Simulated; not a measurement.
# Bands by layer and vacuum level of the (100) face of hcp Mg (8-atom slab), part 2 of 2

How far below the vacuum do the levels of the (100) face of hcp Mg (8-atom slab) lie, and where along the normal do they sit?

DFT, PBEsol, plane-wave PAW, default files, scalar-relativistic.

So far, work function, upper face (eV): step 3 (relaxing the atoms) 3.70.

### Step 4. Layer-resolved bands, DOS and potential (continued)

Shapes are the site's partial DOS without matrix elements, which overweights lines from ligand s bands. Table of intensity, Mg L2,3 by emission energy less the core level's binding energy, zero at the Fermi level; read off at these points:

```csv
emission energy less the core level's binding energy (eV),"intensity, Mg L2,3 (% of the unpolarised maximum)"
-8.000,0.00716
-7.750,0.0303
-7.500,0.208
-7.250,1.13
-7.000,4.11
-6.750,10.3
-6.500,18.9
-6.250,28.1
-6.000,37.3
-5.750,46.2
-5.500,53.1
-5.250,57.7
-5.000,62.1
-4.750,68.3
-4.500,76.4
-4.250,82.3
-4.000,82.9
-3.750,82.2
-3.500,85.4
-3.250,92.5
-3.000,98.9
-2.875,100.0
-2.750,98.9
-2.500,93.5
-2.250,90.0
-2.000,91.4
-1.750,94.0
-1.500,95.0
-1.250,92.8
-1.000,85.2
-0.750,73.9
-0.500,62.7
-0.250,49.4
0.000,31.5
0.250,14.4
0.500,4.42
0.750,0.876
1.000,0.119
1.250,0.0168
```

Recipe: projected DOS times atomic cross section and asymmetry factor (unpolarised light, 90° from the beam), occupied states only, Fermi edge at 77 K, a Lorentzian width of 0.1 eV growing by 0 eV per eV of binding energy, and a resolution of 0.15 eV. Each atom is damped by exp[−depth/(λ cos θ)], θ = 30° from the normal, λ from the universal curve. Curves are cut 10 eV under the photon energy, above any shell that the free atom's threshold puts out of reach, or at the lower edge of the window: 8.5 eV at 21.2 eV, 8.5 eV at 100 eV, 8.5 eV at 1486.7 eV and 8.5 eV at 5414.7 eV. A star in tables and legends marks shells that hold the states left over by the projection (24.8 % of the filled ones), a stand-in for orbitals that the files don't project on. Matrix elements of the solid and inelastic losses aren't modelled, nor non-dipole terms, which matter above 3 keV.

How the area divides among the shells (%):

```csv
shell,21.2 eV,100 eV,1486.7 eV,5414.7 eV
Mg 3s,93.8,85.7,98.2,99.5
Mg 3p*,6.2,14.3,1.8,0.5
```

Cross sections used, in Mb an electron:

```csv
shell,21.2 eV,100 eV,1486.7 eV,5414.7 eV
Mg 3s,0.12,0.029,1.8e-4,6.3e-6
Mg 3p*,0.039,0.016,1.3e-5,1.3e-7
```

Regions along c: top from 14.9 to 21.1 Å, middle from 9.9 to 14.3 Å.

States with weight above 0.08 nearest the zero at X of the zone, within the window kept, -6.6 to 3.2 eV (levels that the program groups as degenerate share a row):

```csv
E (eV),"weight, total","weight, top","weight, middle"
-3.03,2.00,0.23,1.32
-2.29,2.00,0.58,0.51
-1.13,2.00,0.65,0.64
0.30,2.00,0.59,0.70
1.53,2.00,0.60,0.58
1.92,2.00,0.24,1.28
2.57,2.00,0.60,0.48
2.90,2.00,0.24,1.31
3.00,2.00,0.66,0.60
```

States with weight above 0.08 nearest the zero at Γ of the zone, within the window kept, -6.6 to 3.2 eV (levels that the program groups as degenerate share a row):

```csv
E (eV),"weight, total","weight, top","weight, middle"
-1.71,1.00,0.34,0.21
-1.42,1.00,0.11,0.65
-0.95,1.00,0.09,0.72
-0.72,1.00,0.29,0.24
-0.22,1.00,0.38,0.23
-0.09,1.00,0.27,0.29
0.45,1.00,0.32,0.34
1.21,1.00,0.35,0.27
1.41,1.00,0.35,0.23
2.03,1.00,0.29,0.36
```

States with weight above 0.08 nearest the zero at Y of the zone, within the window kept, -6.6 to 3.2 eV (levels that the program groups as degenerate share a row):

```csv
E (eV),"weight, total","weight, top","weight, middle"
-5.25,2.00,0.25,1.27
-4.51,2.00,0.58,0.53
-3.30,2.00,0.60,0.71
-1.69,2.00,0.62,0.65
-0.36,2.00,0.69,0.46
1.50,2.00,0.67,0.55
3.07,2.00,0.72,0.40
```

States with weight above 0.08 nearest the zero at S of the zone, within the window kept, -6.6 to 3.2 eV (levels that the program groups as degenerate share a row):

```csv
E (eV),"weight, total","weight, top","weight, middle"
-1.76,2.00,0.34,1.02
-1.72,2.00,0.16,1.52
-1.18,2.00,0.51,0.62
-0.79,2.00,0.67,0.43
0.10,2.00,0.67,0.56
0.37,2.00,0.53,0.88
1.65,2.00,0.57,0.75
1.99,2.00,0.65,0.61
3.08,2.00,0.68,0.42
3.16,2.00,0.71,0.48
```

The largest force component on a free atom is 0.019 eV/Å, so the atoms are at rest for these settings too. At the Fermi level the DOS is 4.42 states/eV a cell.

### Step 5. A slab without images along the normal

Cutting the Coulomb interaction along the normal removes the images by another route.

input.yaml reads:

```yaml
crystal:
  lattice:
    - [3.2093, 0.0, 0.0]
    - [0.0, 5.2103, 0.0]
    - [0.0, 0.0, 24.1908962041]
  atoms:
    - { symbol: Mg, position: [0.75, 0.75, 0.7076110909] }
    - { symbol: Mg, position: [0.75, 0.25, 0.6344860743] }
    - { symbol: Mg, position: [0.25, 0.75, 0.5954135746] }
    - { symbol: Mg, position: [0.25, 0.25, 0.519148631] }
    - { symbol: Mg, position: [0.75, 0.75, 0.480851369] }
    - { symbol: Mg, position: [0.75, 0.25, 0.4045864254] }
    - { symbol: Mg, position: [0.25, 0.75, 0.3655139257] }
    - { symbol: Mg, position: [0.25, 0.25, 0.2923889091] }
  periodic: [true, true, false]
kpoints:
  mp_grid: { grid: [12, 8, 1] }
scf:
  occupations: { method: fermi_dirac, width: 0.05 }
  n_extra_bands: 13
hamiltonian:
  xc: pbesol
  pseudopotentials: { kind: paw }
output:
  forces: true
  write_potential: true
  volumetric_format: []
  dos:
    projected: true
    de: 0.05
    e_range: [-30, 12]
    method: { smearing: { sigma: 0.15, scheme: gaussian } }
```

On the command line:

```
$ dft run input.yaml --threads 4 --pin off --max-ram 8192MiB --backend cpu --events-out ev --progress --plain --runs-dir out
```

The job ended after 35 s (4 threads of AMD EPYC 7B13 (Zen 3), shared host; peak memory 1.7 GiB; 2.3 min of CPU time).

This step gave:

```
Fermi energy                                   : -3.675 eV
share of occupied states in no projected shell : 0.2476 of the occupied states in the window
```

The planar mean, electrostatic potential oscillates, so the rows of the table below give means over windows of 2.78 Å about each position, cut where the curve ends. Its maxima inside the range that stand out by 2 % of the span (Å: eV): 7.9: -0.562, 9.4: -6.16, 10.7: -0.229, 12.1: -6.34, 13.5: -0.226, 14.9: -6.16, 16.2: -0.551. Its minima: 7.0: -4.91, 8.9: -6.63, 9.7: -6.60, 11.7: -6.66, 12.4: -6.69, 14.5: -6.59, 15.2: -6.63, 17.1: -4.98.

From the Fermi level. The planar mean, electrostatic potential by z; means over each step:

```csv
z (Å),"planar mean, electrostatic potential (eV)"
1.39,3.67
4.17,3.55
6.95,-1.09
9.73,-4.07
12.51,-4.07
15.29,-4.17
18.07,0.248
20.85,3.65
23.63,3.67
26.41,3.68
29.19,3.68
31.97,3.68
34.75,3.68
37.53,3.68
40.31,3.68
43.09,3.68
```

Side by side:

```csv
quantity,this run,base run,difference
"work function, upper face (eV)",3.675,3.6752,-2.0e-4
"work function, lower face (eV)",3.675,3.6752,-2.0e-4
DOS at the Fermi level (states/eV/cell),4.4223,4.4224,-1.0e-4
```

The work function move by 0.00 eV at most against the base run, so this change doesn't matter for them.

### Step 6. Summary of results

```
work function : 3.68 eV
```

The Fermi level of the (100) face of hcp Mg (8-atom slab) lies 3.68 eV below the vacuum. No level with weight over 0.3 between −3.0 and 3.0 eV at the labelled points has over 36 % of its weight in the top region and under 6 % in the middle, the test used here for a surface state; levels near these limits can still be surface states of a thicker slab. With Coulomb interaction cut along the normal, the work function stays within 0.02 eV. Small or evenly spaced maxima in the DOS and spectra can be ripples of the k-mesh or the slab's few quantum-well levels. The slab's own atoms span 10.0 Å, so bulk bands appear as a few quantum-well levels, and states of the two faces can mix.

[Logs are printed without paths, hosts, clocks, repeated set-up lines and the standing remarks that a program may print on its own settings, such as how far it seeks lower states.]

[Hosts, paths, dates, database ids (printed as entryN), source tags and the programs' standing remarks are cut or masked in the printed files.]

[Maps of the electrostatic potential energy from the program leave out the sawtooth potential of an applied field or a dipole correction, so their vacuum need not be flat; work functions include it.]
